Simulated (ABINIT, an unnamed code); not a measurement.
Two runs on Li2HN (R3m).

```cif
data_structure
_symmetry_space_group_name_H-M 'P 1'
_symmetry_Int_Tables_number 1
_cell_length_a 3.6773
_cell_length_b 3.6773
_cell_length_c 3.6773
_cell_angle_alpha 58.669
_cell_angle_beta 58.669
_cell_angle_gamma 58.669
_cell_volume 34.09
loop_
_atom_site_label
_atom_site_type_symbol
_atom_site_fract_x
_atom_site_fract_y
_atom_site_fract_z
_atom_site_occupancy
Li1 Li 0.28221 0.28221 0.28221 1
Li2 Li 0.74725 0.74725 0.74725 1
H3 H 0.08852 0.08852 0.08852 1
N4 N 0.97503 0.97503 0.97503 1
```

The cell and positions are those that the Materials Project relaxed with its own functionals (PBE, PBE+U or r2SCAN), kept fixed.

The first (ABINIT, G0W0 on PBEsol, norm-conserving files, 4×4×4 mesh, 37 bands, screening to 114.3 eV, Godby-Needs plasmon pole) moved the gap on the mesh from 2.41 eV to 3.94 eV.

Question: What gap does the second give (ABINIT, G0W0 on PBEsol, norm-conserving files, 4×4×4 mesh, 83 bands, screening to 176.9 eV, Godby-Needs plasmon pole)?

4.08 eV, that is +0.14 eV from the first. More bands and a higher cutoff deepen the correlation part, unequally for the two edges.

In the G0W0 run levels were corrected at 1 k point alone, so a gap called «on the mesh» is the least over those, and an edge elsewhere would be missed.

The 4×4×4 mesh is coarse for this cell, which bears on the long-range parts of exchange and screening.

Measured cost of this study's runs, whether or not they are used above (ABINIT, PBEsol, Li2HN, 4 atoms, cutoff 36 Ha), all on 1 thread of Arm Neoverse V1, shared host:

| run | k-mesh | bands | screening cutoff | frequencies | wall time |
| --- | --- | --- | --- | --- | --- |
| SCF | 8×8×8 | – | – | – | 74 s |
| states at fixed density | 4×4×4 | 91 | – | – | 65 s |
| screening | 4×4×4 | 37 | 4.2 Ha | plasmon pole | 21 s |
| G0W0 self-energy | 4×4×4 | 37 | 4.2 Ha | plasmon pole | 3.4 s |
| screening | 4×4×4 | 83 | 6.5 Ha | plasmon pole | 67 s |
| G0W0 self-energy | 4×4×4 | 83 | 6.5 Ha | plasmon pole | 8.9 s |

Each time is that of one step. Some steps read the files of earlier runs, which need not all be listed here.

[Paths, hosts, dates, memory and timing lines, banners, echoed tables and standing remarks are left out of the program output.]

[Logs are printed without paths, hosts, clocks, repeated set-up lines and the standing remarks that a program may print on its own settings, such as how far it seeks lower states.]

[Runs of the session that timed out or met a known fault of the program may be left out.]

[Hosts, paths, dates, database ids (printed as entryN), source tags and the programs' standing remarks are cut or masked in the printed files.]

[G0W0 gaps are taken among the corrected bands and points alone; a level outside them can change the order at an edge.]

[Where the unnamed code stands beside ABINIT at settings called matched, ABINIT's density can come from a denser mesh and the files from another edition; pairs whose starting gaps differed by over 0.03 eV were left out, so agreement reads better than it is.]
